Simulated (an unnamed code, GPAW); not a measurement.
# Polarisability and absorbance of two-dimensional HfS2 (model structure)

A sheet has no bulk dielectric constant, so the results for HfS2 (model structure) are given per area. The structure is a model built here, which may or may not match a known phase. The cell is first relaxed with the unnamed code.

Calculated with GPAW 26.7.0; DFT, revPBE, plane-wave PAW (GPAW data sets), scalar-relativistic, RPA, optical limit.

## 1. Set-up

The cell holds 3 atoms: 1 Hf and 2 S. Cell: a = 3.536 Å, b = 3.536 Å, c = 29.703 Å, α = 90.0°, β = 90.0°, γ = 120.0°. All Ti replaced by Hf in a single layer of TiS2. Vacuum lies along c. The height across the vacuum is the one that the program set for its solve, not the one typed.

## 2. Relaxation

The structure was built or cut out here, so it is relaxed before any spectrum is computed.

This step: DFT, revPBE, plane-wave PAW, default files, scalar-relativistic, relaxation (unnamed code).

input.yaml reads:

```yaml
crystal:
  lattice:
    - [3.5364918917, 2.9e-09, 0.0]
    - [-1.7682459484, 3.0626918171, 0.0]
    - [0.0, 0.0, 18.8475]
  atoms:
    - { symbol: Hf, position: [0.0, 0.0, 0.5] }
    - { symbol: S, position: [0.3333333333, 0.6666666667, 0.42170327] }
    - { symbol: S, position: [0.6666666667, 0.3333333333, 0.57829673] }
  periodic: [true, true, false]
kpoints:
  mp_grid: { grid: [7, 7, 1] }
scf:
  occupations: { method: fermi_dirac, width: 0.05 }
hamiltonian:
  xc: revpbe
output:
  forces: true
  stress: true
relax:
  f_tol: 0.02
  max_steps: 50
  cell: {}
```

The run is started by

```bash
> dft run input.yaml --threads 1 --pin off --max-ram 4096MiB --backend cpu --events-out ev --progress --plain --runs-dir out
```

Numbers of over 12 decimals in the logs are rounded to 6 here.

Output:

```text
Warning: crystal.periodic: the lattice vector that does not repeat stood 0.000° off the slab's normal, 18.848 Å along it as the deck builds it. The run solves the slab on a vector along the normal, 29.703 Å long, with every atom where it was (on the deck's vector they left 15.90 Å outside them, and the widest stretch free of ions among them is 1.48 Å). A fractional position that the run reports is one of the run's ce [...]
crystal.periodic: the lattice vector that does not repeat stood 0.000° off the slab's normal, 18.848 Å along it as the deck builds it. The run solves the slab on a vector along the normal, 29.703 Å long, with every atom where it was (on the deck's vector they left 15.90 Å outside them, and the widest stretch free of ions among them is 1.48 Å). A fractional position that the run reports is one of the run's cell, which [...]
Engine: dft, x86_64-unknown-linux-gnu
Pseudopotentials: kind: paw
Pseudopotential: Hf, paw, valence charge 26, recommended cutoff 420 eV (normal), Hf.paw
Pseudopotential: S, paw, valence charge 6, recommended cutoff 420 eV (normal), S.paw
Functional definition: revPBE
  parameter kappa = 1.245
  parameter beta = 0.066725
  exchange = pbe_x(kappa = kappa, mu = beta*pi^2/3)
  correlation = pbe_c(beta = beta)
Crystal: 3 atoms, lattice volume = 321.716 Å³
Basis set: ecut = 420 eV, 6249 PW (Γ), exchange–correlation on 48×48×400 points (8 copies of the dense FFT grid, shifted against one another)
Bands: 23, of which v1, the nominal top of the filled ones, is band 19 counted from 1 (18 counted from 0)
Symmetry: 12 space group operations
Space group: P-3m1 (ITA 164), of the structure as read, at distance tolerance 6.9e-5 Å
k-points: 8 of 49
Non-local potential: Hf, projectors of the file, l = 0: 3, l = 1: 2, l = 2: 2, l = 3: 3
Non-local potential: S, projectors of the file, l = 0: 2, l = 1: 2, l = 2: 2
PAW form: soft (Blöchl's): semilocal exchange-correlation on the pseudo side does not see the compensation charge
PAW frozen core: Hf, regenerated for the run's functional, and the local potential with it (the file was generated under x = pbe(κ = 0.804, μ = 0.219515), c = pbe(β = 0.066725))
PAW frozen core: S, regenerated for the run's functional, and the local potential with it (the file was generated under x = pbe(κ = 0.804, μ = 0.219515), c = pbe(β = 0.066725))
PAW one-centre angular grid: Hf, 590 points (default); XC on 64 Gauss nodes
PAW one-centre angular grid: S, 110 points (default); XC on 64 Gauss nodes
Initial density: superposition of atomic densities (neutral atoms: chi_scale 0, normalization atom), corrected by the library's trained network
Initial wavefunctions: pseudopotential atomic-orbital guess
Functional: x = revpbe(κ = 1.245, μ = 0.219515), c = pbe(β = 0.066725)
SCF iter   1: F=—  HF=-17543.977971 eV  |F-HF|=—  |Δ(HF+E_count)|=         —  Δρ=1.09e-3  dr2=7.23e-3  ethr=1.77e-3  ⟨swp⟩=13.5  Hψ=1375  notcnv=0
preconditioner: auto → Resta (q_TF=auto, 1.911 Å⁻¹)  ε∞=1.9  [insulator: Δε(μ)=1.041 eV  Ē_g=11.818 eV  σ=0.050 eV  W_gap=1.00  n_scr=18 (ndim 8)  ℏωp=11.3 eV  f_vac=0.781  D(μ)=0.00/eV (n_scr^D=0)  ε∞_Penn≈1.9  vacuum switching on, ρ_ref=1.0e-2 e/Å³]
SCF iter   2: F=—  HF=-17543.977805 eV  |F-HF|=—  |Δ(HF+E_count)|=   1.66e-4  Δρ=6.36e-4  dr2=1.62e-3  ethr=1.90e-5  ⟨swp⟩=3.9  Hψ=580  notcnv=0
SCF iter   3: F=—  HF=-17543.978021 eV  |F-HF|=—  |Δ(HF+E_count)|=   2.16e-4  Δρ=3.45e-4  dr2=2.33e-4  ethr=4.26e-6  ⟨swp⟩=3.0  Hψ=283  notcnv=0
SCF iter   4: F=—  HF=-17543.978562 eV  |F-HF|=—  |Δ(HF+E_count)|=   5.42e-4  Δρ=9.14e-5  dr2=1.66e-5  ethr=6.12e-7  ⟨swp⟩=3.2  Hψ=417  notcnv=0
SCF iter   5: F=—  HF=-17543.978509 eV  |F-HF|=—  |Δ(HF+E_count)|=   5.36e-5  Δρ=2.23e-5  dr2=1.15e-6  ethr=4.36e-8  ⟨swp⟩=3.1  Hψ=427  notcnv=0
SCF iter   6: F=—  HF=-17543.978510 eV  |F-HF|=—  |Δ(HF+E_count)|=   1.09e-6  Δρ=7.95e-6  dr2=1.56e-7  ethr=3.02e-9  ⟨swp⟩=2.9  Hψ=416  notcnv=0
SCF iter   7: F=-17543.978510 eV  HF=-17543.978510 eV  |F-HF|=1.27e-8  |Δ(HF+E_count)|=   3.29e-7  Δρ=2.63e-6  dr2=2.30e-8  ethr=2.63e-10  ⟨swp⟩=7.0  Hψ=976  notcnv=0
SCF 1 converged in 7 iterations: F = -17543.978510 eV  dr2 = 2.30e-8
  greatest PAW one-centre occupation: 0.999 electrons in one spin orbital (limit 2), on the Hf atom at site 0 (counted from 0), in its partial waves of l = 0
relax step   1: F+E_penalty+E_count = -17543.97851021 eV  Δ(F+E_penalty+E_count) = +0.000e0 eV  max|allowed force component| = 4.326e-1 eV/Å  Δτ_max = 0.0000 Å  P = +5.245 N/m  Ω = 321.716 Å³  fix = [c, alpha, beta]  reactions: c +0.000 N/m  (7 SCF iters, dr2 threshold 1.00e-7 eV, accepted)
Crystal: 3 atoms, lattice volume = 348.917 Å³
Basis set: ecut = 420 eV, 6831 PW (Γ), exchange–correlation on 48×48×400 points (8 copies of the dense FFT grid, shifted against one another)
Initial density: handed on by an earlier stage of this run
Initial wavefunctions: those handed on with the density
iter 1 solved again at ethr=1.78e-4 eV; its pass at ethr=3.10e-3 eV (dr2=6.78e-2 eV) is discarded
SCF iter   1: F=—  HF=-17544.119035 eV  |F-HF|=—  |Δ(HF+E_count)|=         —  Δρ=2.30e-3  dr2=7.12e-2  ethr=1.78e-4  ⟨swp⟩=2.1  Hψ=1514  notcnv=0
preconditioner: auto → none  [insulator: Δε(μ)=1.469 eV  Ē_g=11.684 eV  σ=0.050 eV  W_gap=1.00  n_scr=16 (ndim 8)  ℏωp=10.9 eV  f_vac=0.786  D(μ)=0.00/eV (n_scr^D=0)  ε∞_Penn≈1.9]
SCF iter   2: F=—  HF=-17544.118212 eV  |F-HF|=—  |Δ(HF+E_count)|=   8.23e-4  Δρ=2.30e-3  dr2=7.44e-2  ethr=1.78e-4  ⟨swp⟩=4.2  Hψ=385  notcnv=0
SCF iter   3: F=—  HF=-17544.102856 eV  |F-HF|=—  |Δ(HF+E_count)|=   1.54e-2  Δρ=6.16e-4  dr2=1.51e-3  ethr=1.78e-4  ⟨swp⟩=3.1  Hψ=298  notcnv=0
SCF iter   4: F=—  HF=-17544.103180 eV  |F-HF|=—  |Δ(HF+E_count)|=   3.24e-4  Δρ=2.06e-4  dr2=1.01e-4  ethr=3.97e-6  ⟨swp⟩=3.1  Hψ=431  notcnv=0
SCF iter   5: F=—  HF=-17544.103228 eV  |F-HF|=—  |Δ(HF+E_count)|=   4.76e-5  Δρ=8.25e-5  dr2=1.51e-5  ethr=2.66e-7  ⟨swp⟩=3.0  Hψ=383  notcnv=0
SCF iter   6: F=—  HF=-17544.103233 eV  |F-HF|=—  |Δ(HF+E_count)|=   5.43e-6  Δρ=2.93e-5  dr2=1.63e-6  ethr=3.97e-8  ⟨swp⟩=2.9  Hψ=391  notcnv=0
SCF iter   7: F=-17544.103235 eV  HF=-17544.103235 eV  |F-HF|=3.81e-9  |Δ(HF+E_count)|=   1.64e-6  Δρ=4.85e-6  dr2=4.87e-8  ethr=7.89e-10  ⟨swp⟩=7.6  Hψ=1017  notcnv=0
SCF 2 converged in 7 iterations: F = -17544.103235 eV  dr2 = 4.87e-8
relax step   2: F+E_penalty+E_count = -17544.10323494 eV  Δ(F+E_penalty+E_count) = -1.247e-1 eV  max|allowed force component| = 8.401e-2 eV/Å  Δτ_max = 0.0231 Å  P = -0.258 N/m  Ω = 348.917 Å³  energy of the carried Pulay correction = -8.828e-4 eV  fix = [c, alpha, beta]  reactions: c -0.000 N/m  (7 SCF iters, dr2 threshold 3.00e-7 eV, accepted)
Crystal: 3 atoms, lattice volume = 349.208 Å³
Basis set: ecut = 420 eV, 6855 PW (Γ), exchange–correlation on 48×48×400 points (8 copies of the dense FFT grid, shifted against one another)
iter 1 solved again at ethr=3.39e-6 eV; its pass at ethr=3.10e-3 eV (dr2=1.29e-3 eV) is discarded
SCF iter   1: F=—  HF=-17544.103656 eV  |F-HF|=—  |Δ(HF+E_count)|=         —  Δρ=3.44e-4  dr2=1.41e-3  ethr=3.39e-6  ⟨swp⟩=3.5  Hψ=1174  notcnv=0
preconditioner: auto → none  [insulator: Δε(μ)=1.461 eV  Ē_g=11.698 eV  σ=0.050 eV  W_gap=1.00  n_scr=16 (ndim 8)  ℏωp=10.9 eV  f_vac=0.785  D(μ)=0.00/eV (n_scr^D=0)  ε∞_Penn≈1.9]
SCF iter   2: F=—  HF=-17544.103673 eV  |F-HF|=—  |Δ(HF+E_count)|=   1.69e-5  Δρ=3.31e-4  dr2=1.51e-3  ethr=3.39e-6  ⟨swp⟩=3.4  Hψ=341  notcnv=0
SCF iter   3: F=—  HF=-17544.103348 eV  |F-HF|=—  |Δ(HF+E_count)|=   3.25e-4  Δρ=9.06e-5  dr2=2.63e-5  ethr=3.39e-6  ⟨swp⟩=2.8  Hψ=287  notcnv=0
SCF iter   4: F=—  HF=-17544.103420 eV  |F-HF|=—  |Δ(HF+E_count)|=   7.24e-5  Δρ=2.39e-5  dr2=1.28e-6  ethr=6.92e-8  ⟨swp⟩=3.6  Hψ=439  notcnv=0
SCF iter   5: F=-17544.103420 eV  HF=-17544.103420 eV  |F-HF|=3.29e-8  |Δ(HF+E_count)|=   1.49e-7  Δρ=1.11e-5  dr2=2.22e-7  ethr=7.89e-10  ⟨swp⟩=7.5  Hψ=1066  notcnv=0
SCF 3 converged in 5 iterations: F = -17544.103420 eV  dr2 = 2.22e-7
relax step   3: F+E_penalty+E_count = -17544.10342017 eV  Δ(F+E_penalty+E_count) = -1.852e-4 eV  max|allowed force component| = 6.547e-2 eV/Å  Δτ_max = 0.0140 Å  P = +0.039 N/m  Ω = 349.208 Å³  energy of the carried Pulay correction = -8.918e-4 eV  fix = [c, alpha, beta]  reactions: c +0.000 N/m  (5 SCF iters, dr2 threshold 3.00e-7 eV, accepted)
[...]
relax step   4: F+E_penalty+E_count = -17544.10391628 eV  Δ(F+E_penalty+E_count) = -4.961e-4 eV  max|allowed force component| = 3.451e-4 eV/Å  Δτ_max = 0.0076 Å  P = -0.009 N/m  Ω = 348.447 Å³  energy of the carried Pulay correction = -8.681e-4 eV  fix = [c, alpha, beta]  reactions: c -0.000 N/m  (5 SCF iters, dr2 threshold 2.68e-7 eV, accepted)
Basis set: ecut = 420 eV, 6819 PW (Γ), exchange–correlation on 50×50×400 points (8 copies of the dense FFT grid, shifted against one another)
Initial wavefunctions: pseudopotential atomic-orbital guess (no wavefunctions were taken with the density)
iter 1 solved again at ethr=5.56e-8 eV; its pass at ethr=3.10e-3 eV (dr2=2.11e-5 eV) is discarded
SCF iter   1: F=—  HF=-17544.104852 eV  |F-HF|=—  |Δ(HF+E_count)|=         —  Δρ=3.68e-5  dr2=6.43e-7  ethr=5.56e-8  ⟨swp⟩=6.2  Hψ=2312  notcnv=0
preconditioner: auto → none  [insulator: Δε(μ)=1.444 eV  Ē_g=11.689 eV  σ=0.050 eV  W_gap=1.00  n_scr=16 (ndim 8)  ℏωp=10.9 eV  f_vac=0.784  D(μ)=0.00/eV (n_scr^D=0)  ε∞_Penn≈1.9]
SCF iter   2: F=—  HF=-17544.104837 eV  |F-HF|=—  |Δ(HF+E_count)|=   1.57e-5  Δρ=2.22e-5  dr2=7.98e-7  ethr=1.69e-9  ⟨swp⟩=3.2  Hψ=480  notcnv=0
SCF iter   3: F=—  HF=-17544.104838 eV  |F-HF|=—  |Δ(HF+E_count)|=   1.85e-6  Δρ=1.21e-5  dr2=2.60e-7  ethr=1.69e-9  ⟨swp⟩=2.8  Hψ=379  notcnv=0
SCF iter   4: F=—  HF=-17544.104840 eV  |F-HF|=—  |Δ(HF+E_count)|=   1.19e-6  Δρ=6.59e-6  dr2=8.96e-8  ethr=6.83e-10  ⟨swp⟩=3.2  Hψ=352  notcnv=0
SCF iter   5: F=—  HF=-17544.104840 eV  |F-HF|=—  |Δ(HF+E_count)|=   5.78e-7  Δρ=2.90e-6  dr2=7.73e-9  ethr=2.36e-10  ⟨swp⟩=3.0  Hψ=330  notcnv=0
SCF iter   6: F=—  HF=-17544.104840 eV  |F-HF|=—  |Δ(HF+E_count)|=   2.25e-7  Δρ=7.85e-7  dr2=5.55e-10  ethr=2.03e-11  ⟨swp⟩=3.0  Hψ=389  notcnv=0
SCF iter   7: F=-17544.104840 eV  HF=-17544.104840 eV  |F-HF|=1.25e-9  |Δ(HF+E_count)|=   3.42e-8  Δρ=1.07e-7  dr2=1.25e-11  ethr=1.00e-12  ⟨swp⟩=8.5  Hψ=1543  notcnv=0
SCF 5 converged in 7 iterations: F = -17544.104840 eV  dr2 = 1.25e-11
relax step   5: F+E_penalty+E_count = -17544.10484042 eV  Δ(F+E_penalty+E_count) = -9.241e-4 eV  max|allowed force component| = 8.569e-4 eV/Å  Δτ_max = 0.0000 Å  P = -0.006 N/m  Ω = 348.447 Å³  fix = [c, alpha, beta]  reactions: c -0.000 N/m  stress off target by 6.35e-3 N/m on what of the cell is left free  SCF on the basis re-selected at this cell (its energy is not comparable with the rows above)  (7 SCF iters)
basis re-selected at this cell: Δ(F+E_penalty+E_count) = -9.241e-4 eV, ΔP = +0.003 N/m vs the last step (what re-selecting the basis moved, of the pressure what is left beyond the Pulay correction that the steps carried, after the strain that the cell walked since its last selection, with what the two solves' SCF thresholds leave and, on support functions, any second-order correction that the steps lacked; it is no measure of the basis error at this ecutwfc). The dense FFT grid was sized anew with the basis: this SCF ran on 25×25×200 points, the steps before it on 24×24×200, so part of this shift can come from that change (see relax.cell in the input reference). [rest of the remark cut]
SCF converged after 7 iterations
Free energy (F): -17544.104840 eV
Harris-Foulkes:  -17544.104840 eV  (|F-HF|=1.25e-9)
Internal energy: -17544.104840 eV  (E = F + TS)
E sigma→0 (E₀):  -17544.104840 eV
Entropy (-TS):   -0.000000 eV (-0.000 meV/atom)
Fermi energy:    -5.695390 eV
--- Per-component energies (eV) ---
  E_band       = -791.010202
  E_kinetic    = 631.829898
  E_local      = -76915.358856  (includes V_loc(G=0)·N_el)
  E_nonlocal   = -1188.977890
  E_hartree    = 37851.719828
  E_xc         = -493.928845
  E_vxc        = -439.416525  (∫ρ·V_xc dr)
  E_paw        = -8140.142198  (= ΣΔE_a)
  E_vpaw       = 1417.473860  (= ΣTr[D̂ρ^β])
  E_aug_tail   = 0.000002  (compensation charges beyond the density's cutoff)
  E_ewald      = 30710.940417
  E_core_change = -0.187197  (= ΣΔE_core)
  E_smearing   = -0.000000  (= −TS)
  E_closure    = 0.000000  (closes the sum)
  Σ components = -17544.104840   (vs F -17544.104840, Δ=0.00e0)
--- Forces (eV/Å), atoms counted from 1 ---
  atom   1  Hf     0.00000000     0.00000000     0.00000000
  atom   2  S      0.00000000     0.00000000     0.00085686
  atom   3  S     -0.00000000    -0.00000000    -0.00085686
  max |Σ_I F_I| component: 9.25e-18 eV/Å
--- 2D stress c σ (N/m, compression-positive) ---
       -0.006348       0.000000      -0.000000
        0.000000      -0.006348       0.000000
       -0.000000       0.000000      -0.000000
  P = ½ c Tr σ = -0.0063 N/m
--- Relaxed structure (4 steps of the walk, 4 accepted, 1 SCFs on fresh bases) ---
  F+E_penalty+E_count = -17544.10484042 eV   max|allowed force component| = 8.569e-4 eV/Å   (the final SCF, on the basis selected at the relaxed cell)
  cell:  # Å, volume = 348.4471 Å³
    - [3.680480, 3.0412224492040355e-9, 0]
    - [-1.840240, 3.187389, 0]
    - [0, 0, 29.702790]
  atoms:
    - { symbol: Hf, position: [0, 0, 0.317268] }
    - { symbol: S, position: [0.333333, 0.666667, 0.268578] }
    - { symbol: S, position: [0.666667, 0.333333, 0.365958] }
```

Run time: 19 s. Hardware: 1 thread of Intel Xeon Platinum 8488C (Sapphire Rapids), shared host; peak memory 0.55 GiB.

With the open boundary the program solves in a cell lengthened to 29.7 Å along the normal; volumes below are of that cell.

Relaxation path:

```tsv
step	energy less that of the first step (eV)	largest force component (eV/Å)	volume (Å³)
1	0.0000	0.4326	321.72
2	-0.1247	0.0840	348.92
3	-0.1249	0.0655	349.21
4	-0.1254	0.0003	348.45
5*	-0.1263	0.0009	348.45
```

Relaxation steps marked * repeat the geometry before them on a plane-wave basis chosen anew for their cell, so energy and pressure can jump there.

Forces are held to the 12 operations that the run works with; a distortion that breaks them can't arise in this run.

```tsv
cell as run	before	after	change
a (Å)	3.536	3.680	+4.1 %
b (Å)	3.536	3.680	+4.1 %
```

The atoms that moved most (Å, along periodic axes as changes of fractional coordinates times the final cell, across vacuum about the mean position):

```tsv
atom	dx	dy	dz	length
S3	0.000	0.000	-0.029	0.029
S2	0.000	0.000	0.029	0.029
```

The relaxed structure:

```cif
data_structure
_symmetry_space_group_name_H-M 'P 1'
_symmetry_Int_Tables_number 1
_cell_length_a 3.6805
_cell_length_b 3.6805
_cell_length_c 29.7028
_cell_angle_alpha 90.000
_cell_angle_beta 90.000
_cell_angle_gamma 120.000
_cell_volume 348.45
loop_
_atom_site_label
_atom_site_type_symbol
_atom_site_fract_x
_atom_site_fract_y
_atom_site_fract_z
_atom_site_occupancy
Hf1 Hf 0.00000 0.00000 0.31727 1
S2 S 0.33333 0.66667 0.26858 1
S3 S 0.66667 0.33333 0.36596 1
```

The relaxation ends with a largest force component of 8.6e-4 eV/Å.

[end of part 1 of 2]

[Machine, clock and banner lines and Python warnings are left out of the logs.]

[Logs are printed without paths, hosts, clocks, repeated set-up lines and the standing remarks that a program may print on its own settings, such as how far it seeks lower states.]

[Hosts, paths, dates, database ids (printed as entryN), source tags and the programs' standing remarks are cut or masked in the printed files.]
